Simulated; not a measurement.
# Collinear magnetic orders of CrSe2, part 2 of 2

Wanted: the moments of CrSe2 and the energy of each order that was tried.

Plane-wave spin-polarised DFT; first run at PBEsol with U = 3.5 eV on Cr d; each input names its own settings.

So far, largest site moment (μB): step 2 (order 1, typed as ferro +) 2.96; step 3 (order 2, typed as antiferro q=(0,1/2,1/2) +−) 2.90; step 4 (run 3 (antiferro q=(0,1/2,0) +−)) 2.90; step 5 (order 4, typed as antiferro q=(0,0,1/2) +−) 3.00.

## Step 6: Start 5: ferro +

Level of this step: PBEsol with U = 3.5 eV on Cr d; plane-wave spin-polarised DFT, collinear, default PAW files, self-consistent single point.

An open shell under U can end in several orbital states, so this order is run again from the occupation matrices of the lowest run so far.

File input.yaml:

```yaml
crystal:
  lattice:
    - [3.5280658036, 0.0, 0.0]
    - [-1.7640329018, 3.0553946121, 0.0]
    - [0.0, 0.0, 5.7730268628]
  atoms:
    - { symbol: Cr, position: [0.0, 0.0, 0.0], spin: 3.0 }
    - { symbol: Se, position: [0.66666667, 0.33333333, 0.75285101] }
    - { symbol: Se, position: [0.33333333, 0.66666667, 0.24714899] }
magnetization:
  spin_polarized: true
kpoints:
  mp_grid: { grid: [8, 8, 4] }
hamiltonian:
  xc: pbesol
  hubbard:
    occupation_matrices:
      a0_more:
        matrix:
          - [0.9672, 0.0, 0.0, 0.0, 0.0]
          - [0.0, 0.7195, 0.0, 0.0, -0.1623]
          - [0.0, 0.0, 0.7195, -0.1623, 0.0]
          - [0.0, 0.0, -0.1623, 0.8543, 0.0]
          - [0.0, -0.1623, 0.0, 0.0, 0.8543]
      a0_less:
        matrix:
          - [0.0647, 0.0, 0.0, 0.0, 0.0]
          - [0.0, 0.2049, 0.0, 0.0, 0.0946]
          - [0.0, 0.0, 0.2049, 0.0946, 0.0]
          - [0.0, 0.0, 0.0946, 0.1351, 0.0]
          - [0.0, 0.0946, 0.0, 0.0, 0.1351]
    sites:
      - { site: 0, l: d, u_eff: 3.5, starting_ns: [{ spin: up, occupation_matrix: a0_more }, { spin: down, occupation_matrix: a0_less }] }
scf:
  occupations: { method: fermi_dirac, width: 0.02 }
  lower_state_search: "off"
checkpoint:
  write: ground.run
  compress: false
  write_wavefunctions: false
  write_every: 100000
```

Launch:

```bash
dft run input.yaml --threads 4 --pin off --max-ram 8192MiB --backend cpu --events-out ev --progress --plain --runs-dir out
```

Numbers of over 12 decimals in the logs are rounded to 6 here.

Output:

```text
[...]
Crystal: 3 atoms, lattice volume = 62.231 Å³
Basis set: ecut = 420 eV, 1213 PW (Γ)
Bands: 30, of which v1, the nominal top of the filled ones, is band 23 counted from 1 (22 counted from 0)
Symmetry: 12 space group operations
[...]
k-points: 35 of 256
[...]
Starting moments: Σ|m| = 3 μB on 1 of 3 sites
[...]
Free energy (F): -14196.463847 eV
[...]
Internal energy: -14196.462562 eV  (E = F + TS)
E sigma→0 (E₀):  -14196.463205 eV
Entropy (-TS):   -0.001286 eV (-0.429 meV/atom)
Fermi energy:    9.226513 eV
[...]
--- Specified on-site occupations, and those of the state reported ---
  electrons in the specified blocks: 4.8595 specified, 4.8631 found
[...]
Occupation matrices written to <dir>
[key lines of the parts left out:]
SCF converged after 13 iterations
Magnetization: 2.5868 μB (24.2934 up, 21.7066 down)
```

It took 2.8 s on 4 threads of Arm Neoverse V2, shared host; peak memory 0.44 GiB.

The run ends ferromagnetic, with moments up to 2.96 μB.

It ends on the same state as the earlier run of this order.

## Step 7: Start 6: antiferro q=(0,1/2,0) +−

The same order again, its shells started from the orbital state of the lowest run.

input.yaml, as its differences from that of step 6:

```diff
@@ -3,3 +3,3 @@
     - [3.5280658036, 0.0, 0.0]
-    - [-1.7640329018, 3.0553946121, 0.0]
+    - [-3.5280658036, 6.1107892242, 0.0]
     - [0.0, 0.0, 5.7730268628]
@@ -7,4 +7,7 @@
     - { symbol: Cr, position: [0.0, 0.0, 0.0], spin: 3.0 }
-    - { symbol: Se, position: [0.66666667, 0.33333333, 0.75285101] }
-    - { symbol: Se, position: [0.33333333, 0.66666667, 0.24714899] }
+    - { symbol: Cr, position: [0.0, 0.5, 0.0], spin: -3.0 }
+    - { symbol: Se, position: [0.66666667, 0.166666665, 0.75285101] }
+    - { symbol: Se, position: [0.66666667, 0.666666665, 0.75285101] }
+    - { symbol: Se, position: [0.33333333, 0.333333335, 0.24714899] }
+    - { symbol: Se, position: [0.33333333, 0.833333335, 0.24714899] }
 magnetization:
@@ -12,3 +15,3 @@
 kpoints:
-  mp_grid: { grid: [8, 8, 4] }
+  mp_grid: { grid: [8, 4, 4] }
 hamiltonian:
@@ -33,2 +36,3 @@
       - { site: 0, l: d, u_eff: 3.5, starting_ns: [{ spin: up, occupation_matrix: a0_more }, { spin: down, occupation_matrix: a0_less }] }
+      - { site: 1, l: d, u_eff: 3.5, starting_ns: [{ spin: up, occupation_matrix: a0_less }, { spin: down, occupation_matrix: a0_more }] }
 scf:
```

Output:

```text
[...]
Crystal: 6 atoms, lattice volume = 124.462 Å³
Basis set: ecut = 420 eV, 2457 PW (Γ)
Bands: 59, of which v1, the nominal top of the filled ones, is band 46 counted from 1 (45 counted from 0)
Symmetry: 4 space group operations
[...]
k-points: 46 of 128
[...]
Starting moments: Σ|m| = 6 μB on 2 of 6 sites
[...]
Free energy (F): -28392.741731 eV
[...]
Internal energy: -28392.735521 eV  (E = F + TS)
E sigma→0 (E₀):  -28392.738626 eV
Entropy (-TS):   -0.006210 eV (-1.035 meV/atom)
Fermi energy:    9.317302 eV
[...]
--- Specified on-site occupations, and those of the state reported ---
  electrons in the specified blocks: 9.7190 specified, 9.7153 found
[...]
Occupation matrices written to <dir>
[key lines of the parts left out:]
SCF converged after 14 iterations
Magnetization: 0.0000 μB (46.0000 up, 46.0000 down)
```

Elapsed: 7.3 s, on 4 threads; peak memory 0.86 GiB.

The run ends antiferromagnetic, with moments up to 2.90 μB, 31.0 meV an atom above the first run in free energy.

It ends on the same state as the earlier run of this order.

## Step 8: Start 7: antiferro q=(0,1/2,1/2) +−

An open shell under U can end in several orbital states, so this order is run again from the occupation matrices of the lowest run so far.

input.yaml, the sections that differ from step 7:

```yaml
crystal:
  lattice:
    - [3.5280658036, 0.0, 0.0]
    - [-3.5280658036, 6.1107892242, 0.0]
    - [-1.7640329018, 3.0553946121, 5.7730268628]
  atoms:
    - { symbol: Cr, position: [0.0, 0.0, 0.0], spin: 3.0 }
    - { symbol: Cr, position: [0.0, 0.5, 0.0], spin: -3.0 }
    - { symbol: Se, position: [0.66666667, 0.79024116, 0.75285101] }
    - { symbol: Se, position: [0.66666667, 0.29024116, 0.75285101] }
    - { symbol: Se, position: [0.33333333, 0.20975884, 0.24714899] }
    - { symbol: Se, position: [0.33333333, 0.70975884, 0.24714899] }
kpoints:
  mp_grid: { grid: [8, 4, 8] }
# magnetization, hamiltonian, scf, checkpoint: as in step 7
```

Output:

```text
[...]
Crystal: 6 atoms, lattice volume = 124.462 Å³
Basis set: ecut = 420 eV, 2429 PW (Γ)
Bands: 59, of which v1, the nominal top of the filled ones, is band 46 counted from 1 (45 counted from 0)
Symmetry: 4 space group operations
[...]
k-points: 78 of 256
[...]
Starting moments: Σ|m| = 6 μB on 2 of 6 sites
[...]
Free energy (F): -28392.735761 eV
[...]
Internal energy: -28392.731531 eV  (E = F + TS)
E sigma→0 (E₀):  -28392.733646 eV
Entropy (-TS):   -0.004230 eV (-0.705 meV/atom)
Fermi energy:    9.240252 eV
[...]
--- Specified on-site occupations, and those of the state reported ---
  electrons in the specified blocks: 9.7190 specified, 9.7171 found
[...]
Occupation matrices written to <dir>
[key lines of the parts left out:]
SCF converged after 14 iterations
Magnetization: 0.0000 μB (46.0000 up, 46.0000 down)
```

Elapsed: 11 s, on 4 threads; peak memory 1.1 GiB; 43 s of CPU time.

The run ends antiferromagnetic, with moments up to 2.90 μB, 32.0 meV an atom above the first run in free energy.

It ends on the same state as the earlier run of this order.

## Step 9: The states side by side

Lowest of the starts tried; no proof of the ground state. Ranking, by row:

```csv
typed order,final state,order kept,energy over the lowest (meV an atom),energy (meV a magnetic atom),largest moment (μB),net moment (μB a cell),atoms
"antiferro q=(0,0,1/2) +-",antiferromagnetic,yes,0,0,3.001,0,6
ferro +,ferromagnetic,yes,0.018,0.054,2.964,2.587,3
"antiferro q=(0,1/2,0) +-",antiferromagnetic,yes,31.01,93.04,2.901,0,6
"antiferro q=(0,1/2,1/2) +-",antiferromagnetic,yes,32.01,96.02,2.896,0,6
```

## Step 10: Do the couplings give these energies?

Couplings from a run on the lowest state (constrained moments), the nearest shells, then any above a tenth of the largest J:

```csv
pair,distance (Å),mean J (meV),range within the shell (meV)
Cr–Cr,3.53,9.55,0
Cr–Cr,5.77,3.23,0
Cr–Cr,6.11,2.56,0
Cr–Cr,6.77,0.656,0
Cr–Cr,7.06,0.710,0
Cr–Cr,8.41,-0.462,0.50
Cr–Cr,9.12,0.0722,0
Cr–Cr,9.33,-0.00800,0
```

With E = −Σ J e·e over ordered pairs, summed pair by pair out to 10.98 Å, the orders cost (meV a magnetic atom):

```csv
typed order,self-consistent,from the couplings
"antiferro q=(0,0,1/2) +-",0.0,0.0
ferro +,0.1,-21.0
"antiferro q=(0,1/2,0) +-",93.0,80.6
"antiferro q=(0,1/2,1/2) +-",96.0,93.1
```

## Step 11: Outcome

```
lowest state found                : antiferromagnetic (typed antiferro q=(0,0,1/2) +−)
largest site moment in that state : 3.00 μB
net moment a cell in that state   : 0 μB
next state                        : ferromagnetic, 0.0538 meV a magnetic atom higher
```

Of the runs that finished, the antiferromagnetic state from the start «antiferro q=(0,0,1/2) +−» lies lowest, with moments up to 3.00 μB, 0.054 meV a magnetic atom below the next, a ferromagnetic state. The two lowest states lie so close that the mesh, the functional or spin–orbit coupling could swap them. The moments on Cr change by no more than 4 % between the orders, so they keep their size. A coupling run on the lowest state with moments reads a negative rotation (-44 meV a cell at q = (0.00, 0.00, 0.33) of its cell, a point of a coarse mesh), so another order, collinear or not, may lie lower; for orders in the ranking the self-consistent energies outweigh this reading. The couplings rank the orders otherwise than the self-consistent runs; why was not tested. The smearing matters: by the energies extrapolated to zero width, «ferro +» would come first. These are free energies at a smearing of 0.02 eV; extrapolated to zero width the step to the next state is -0.0692 meV a magnetic atom.

To bear in mind: The k meshes of the cells are not all equivalent, which blurs small differences. Only free energies at a smearing of 0.02 eV are compared; with states at the Fermi level the differences shift at zero width. Only 4 distinct collinear end states were compared; further patterns, canted and longer-period orders are not in the ranking. The cell is a computed entry of a database, at its computed volume; whether it is the phase that this substance takes at low temperature was not checked, so the results belong to this structure alone. The program's own search for lower states was off in the run that this rests on. This state has no gap, for one spin at least. Whether the real crystal is a metal was not checked: correlation or a distortion that this level or cell lacks can open a gap in such compounds, and a U can create order in a metal.

[Logs and program files are shortened in this print: banners, set-up blocks, solver, clock and traceback lines can be left out without a mark of their own.]

[Logs are printed without paths, hosts, clocks, repeated set-up lines and the standing remarks that a program may print on its own settings, such as how far it seeks lower states.]

[Hosts, paths, dates, database ids (printed as entryN), source tags and the programs' standing remarks are cut or masked in the printed files.]

[Where a cell is said to come from a database of computed structures, the database is the Materials Project.]
